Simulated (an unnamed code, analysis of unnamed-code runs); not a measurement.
**Can an added electron hop between Cr atoms in CrPO4 (Cmcm)?**

Question: does an added electron stay on the Cr atom where it is started in CrPO4 (Cmcm), and if so, how high is the barrier for a hop to another Cr site nearby? Model: a cell of 96 host atoms.

Calculated with the unnamed code; plane-wave PAW DFT, PBEsol+U; relaxation of all atoms of a supercell at fixed charge in a uniform background; PAW set soft_1.

### 1. The starting structure

The cell holds 96 atoms: 16 Cr, 16 P and 64 O. Its edges and angles: a = 11.205 Å, b = 11.205 Å, c = 11.205 Å, α = 124.9°, β = 91.8°, γ = 113.3°. It derives from CrPO4 (space group Cmcm). Nearest the centre at fractional (0.625, 0.375, 0.500): O69 at 1.32 Å, O86 at 1.32 Å, P27 at 2.16 Å, P24 at 2.16 Å, O59 at 2.31 Å, O56 at 2.31 Å, Cr15 at 2.34 Å, Cr14 at 2.34 Å.

Hubbard terms: Cr d 4.5 eV. They were chosen, not fitted, to curb self-interaction in the shells named, the trial site's among them. The two sites are Cr14 and Cr15. The cell's shortest repeat is 10.4 Å. The host's moments were started antiferromagnetic in the unit cell, high spin; both sites carry the same spin direction.

### 2. The cell without the carrier

The neutral cell is relaxed first, from small random displacements, so that bond lengths and moments with the carrier can be set beside those of a relaxed cell without it.

Contents of neutral.relax/input.yaml:

```yaml
crystal:
  lattice:
    - [-5.17847984, 7.79716018, 6.16009111]
    - [5.17847984, -7.79716015, 6.16009108]
    - [5.17847984, 7.79716015, -6.16009108]
  atoms:
    - { symbol: Cr, position: [0.0, 0.0, 0.0], spin: 3.0 }
    - { symbol: Cr, position: [0.0, 0.5, 0.5], spin: 3.0 }
    - { symbol: Cr, position: [0.25, 0.25, 0.5], spin: 3.0 }
[... 1 atom line left out ...]
    - { symbol: Cr, position: [0.5, 0.0, 0.5], spin: 3.0 }
[... 2 atom lines left out ...]
    - { symbol: Cr, position: [0.75, 0.75, 0.5], spin: 3.0 }
[... 4 atom lines left out ...]
    - { symbol: Cr, position: [0.5, 0.0, 0.0], spin: -3.0 }
    - { symbol: Cr, position: [0.5, 0.5, 0.5], spin: -3.0 }
    - { symbol: Cr, position: [0.75, 0.25, 0.5], spin: -3.0 }
    - { symbol: Cr, position: [0.75, 0.75, 0.0], spin: -3.0 }
[... 2 atom lines left out ...]
    - { symbol: P, position: [0.299601, 0.125, 0.674601] }
[... 1 atom line left out ...]
    - { symbol: P, position: [0.549601, 0.375, 0.174601] }
[... 1 atom line left out ...]
    - { symbol: P, position: [0.799601, 0.125, 0.174601] }
    - { symbol: P, position: [0.799601, 0.625, 0.674601] }
[... 2 atom lines left out ...]
    - { symbol: P, position: [0.450399, 0.125, 0.325399] }
    - { symbol: P, position: [0.450399, 0.625, 0.825399] }
    - { symbol: P, position: [0.700399, 0.375, 0.825399] }
[... 2 atom lines left out ...]
    - { symbol: P, position: [0.950399, 0.625, 0.325399] }
[... 2 atom lines left out ...]
    - { symbol: O, position: [0.389811, 0.001738, 0.141549] }
    - { symbol: O, position: [0.389811, 0.501738, 0.641549] }
    - { symbol: O, position: [0.639811, 0.251738, 0.641549] }
[... 7 atom lines left out ...]
    - { symbol: O, position: [0.610189, 0.498262, 0.358451] }
[... 1 atom line left out ...]
    - { symbol: O, position: [0.860189, 0.248262, 0.358451] }
    - { symbol: O, position: [0.860189, 0.748262, 0.858451] }
[... 2 atom lines left out ...]
    - { symbol: O, position: [0.360189, 0.001738, 0.611928] }
[... 1 atom line left out ...]
    - { symbol: O, position: [0.610189, 0.251738, 0.111928] }
    - { symbol: O, position: [0.610189, 0.751738, 0.611928] }
[... 1 atom line left out ...]
    - { symbol: O, position: [0.860189, 0.501738, 0.611928] }
[... 2 atom lines left out ...]
    - { symbol: O, position: [0.389811, 0.248262, 0.388072] }
[... 1 atom line left out ...]
    - { symbol: O, position: [0.639811, 0.498262, 0.888072] }
    - { symbol: O, position: [0.639811, 0.998262, 0.388072] }
[... 1 atom line left out ...]
    - { symbol: O, position: [0.889811, 0.748262, 0.388072] }
[... 2 atom lines left out ...]
    - { symbol: O, position: [0.355892, 0.479177, 0.376715] }
[... 1 atom line left out ...]
    - { symbol: O, position: [0.605892, 0.229177, 0.376715] }
    - { symbol: O, position: [0.605892, 0.729177, 0.876715] }
    - { symbol: O, position: [0.855892, 0.479177, 0.876715] }
[... 1 atom line left out ...]
    - { symbol: O, position: [0.102461, 0.479177, 0.623285] }
[... 1 atom line left out ...]
    - { symbol: O, position: [0.352461, 0.229177, 0.623285] }
[... 3 atom lines left out ...]
    - { symbol: O, position: [0.852461, 0.229177, 0.123285] }
    - { symbol: O, position: [0.852461, 0.729177, 0.623285] }
[... 2 atom lines left out ...]
    - { symbol: O, position: [0.394108, 0.270823, 0.123285] }
[... 1 atom line left out ...]
    - { symbol: O, position: [0.644108, 0.020823, 0.123285] }
    - { symbol: O, position: [0.644108, 0.520823, 0.623285] }
    - { symbol: O, position: [0.894108, 0.270823, 0.623285] }
[... 3 atom lines left out ...]
    - { symbol: O, position: [0.397539, 0.020823, 0.376715] }
    - { symbol: O, position: [0.397539, 0.520823, 0.876715] }
[... 3 atom lines left out ...]
    - { symbol: O, position: [0.897539, 0.520823, 0.376715] }
basis:
  ecutwfc: 420
  xc_grid: 2
hamiltonian:
  xc: pbesol
  hubbard:
    sites: [{ species: Cr, l: d, u_eff: 4.5 }]
    projectors: ortho-atomic
  pseudopotentials: { kind: paw, paw: { folder: soft_1 }, xc_functional: pbe }
kpoints:
  mp_grid: { grid: [1, 1, 1] }
magnetization:
  spin_polarized: true
  initial_magnetization: 0
  spin_locking: { lock_magnetization: hard }
scf:
  occupations: { method: fermi_dirac, width: 0.01 }
  max_iter: 120
  lower_state_search: "off"
output:
  forces: true
relax:
  f_tol: 0.02
  max_steps: 70
  random_displacement: { amplitude: 0.04, seed: 6425 }
checkpoint:
  write: "../neutral.relax.run"
  compress: false
  write_wavefunctions: true
  write_every: 100000
```

On the command line:

```bash
$ dft run input.yaml --threads 8 --pin off --max-ram 18841MiB --backend cpu --events-out ev --progress --plain --runs-dir out
```

Numbers of over 12 decimals in the logs are rounded to 6 here.

Log:

```text
[... repeated set-up lines and file paths are left out, and long positions are rounded to six places ...]
Engine: dft, aarch64-unknown-linux-gnu
Pseudopotentials: kind: paw
Pseudopotential: Cr, paw, valence charge 14, recommended cutoff 420 eV (normal), soft_1/Cr.paw
Pseudopotential: P, paw, valence charge 5, recommended cutoff 420 eV (normal), soft_1/P.paw
Pseudopotential: O, paw, valence charge 6, recommended cutoff 420 eV (normal), soft_1/O.paw
Functional definition: PBEsol
  exchange = pbesol_x
  correlation = pbesol_c
Crystal: 96 atoms, lattice volume = 994.915 Å³
Basis set: ecut = 420 eV, 19443 PW (Γ), exchange–correlation on 150×150×150 points (8 copies of the dense FFT grid, shifted against one another)
Bands: 440, of which v1, the nominal top of the filled ones, is band 344 counted from 1 (343 counted from 0)
Symmetry: 1 space group operations
k-points: 1
Non-local potential: Cr, projectors of the file, l = 0: 3, l = 1: 2, l = 2: 3, l = 3: 1
Non-local potential: P, projectors of the file, l = 0: 2, l = 1: 2, l = 2: 1
Non-local potential: O, projectors of the file, l = 0: 2, l = 1: 2, l = 2: 1
PAW form: soft (Blöchl's): semilocal exchange-correlation on the pseudo side does not see the compensation charge
PAW frozen core: Cr, regenerated for the run's functional, and the local potential with it (the file was generated under x = pbe(κ = 0.804, μ = 0.219515), c = pbe(β = 0.066725))
PAW frozen core: P, regenerated for the run's functional, and the local potential with it (the file was generated under x = pbe(κ = 0.804, μ = 0.219515), c = pbe(β = 0.066725))
[...]
[... 10 atoms left out ...]
  atom  56  O      0.00043192    -0.00028250    -0.00142165
  [... 2 atoms left out ...]
  atom  59  O     -0.00099979     0.00027748     0.00012349
  [... 9 atoms left out ...]
  atom  69  O     -0.00006871     0.00089013    -0.00008355
[...]
atom  86  O      0.00010976     0.00022902     0.00043014
[...]
max |Σ_I F_I| component: 4.11e-5 eV/Å
--- Band table (eV) ---
  k-point 0 ↑: bands = ["-65.5315", "-65.5314", "-65.5314", "-65.5313", [... 432 left out ...] "16.8805", "16.8806", "16.8909", "16.8910"]
  k-point 0 ↓: bands = ["-65.5316", "-65.5315", "-65.5314", "-65.5314", [... 432 left out ...] "16.8805", "16.8806", "16.8909", "16.8913"]
Occupation matrices written to <dir>
--- Relaxed structure (5 steps of the walk, 5 accepted, 0 SCFs on fresh bases) ---
  F+E_penalty+E_count = -101324.51192455 eV   max|allowed force component| = 4.289e-3 eV/Å
  atoms:
    - { symbol: Cr, position: [-0.000342, 8.746533552059802e-5, 7.132000992815906e-5] }
    - { symbol: Cr, position: [-0.000342, 0.500090, 0.500056] }
[...]
- { symbol: Cr, position: [0.499666, 0.500106, 0.500099] }
    - { symbol: Cr, position: [0.749672, 0.250114, 0.500067] }
[...]
- { symbol: P, position: [0.799343, 0.625090, 0.674765] }
[...]
- { symbol: P, position: [0.449995, 0.125113, 0.325394] }
[...]
- { symbol: O, position: [0.639322, 0.252014, 0.641615] }
[...]
- { symbol: O, position: [0.609999, 0.498230, 0.358550] }
[...]
- { symbol: O, position: [0.860030, 0.501990, 0.612308] }
    [... 2 atoms left out ...]
    - { symbol: O, position: [0.389320, 0.248227, 0.387875] }
    [... 9 atoms left out ...]
    - { symbol: O, position: [0.605424, 0.229286, 0.376650] }
    [... 16 atoms left out ...]
    - { symbol: O, position: [0.643911, 0.520928, 0.623499] }
    [... 10 atoms left out ...]
[key lines of the parts left out:]
SCF converged after 3 iterations
Magnetization: 0.0000 μB (344.0000 up, 344.0000 down)
Free energy (F): -101324.511925 eV
Fermi energy:    8.387151 (↑ 8.387154, ↓ 8.387147) eV
```

Run time: 77 s. Hardware: 8 threads of Arm Neoverse V1, shared host; peak memory 2.8 GiB.

The largest displacement from an ideal site is 0.003 Å.

(Continued in part 2 of 3.)

[Logs are printed without paths, hosts, clocks, repeated set-up lines and the standing remarks that a program may print on its own settings, such as how far it seeks lower states.]

[Hosts, paths, dates, database ids (printed as entryN), source tags and the programs' standing remarks are cut or masked in the printed files.]
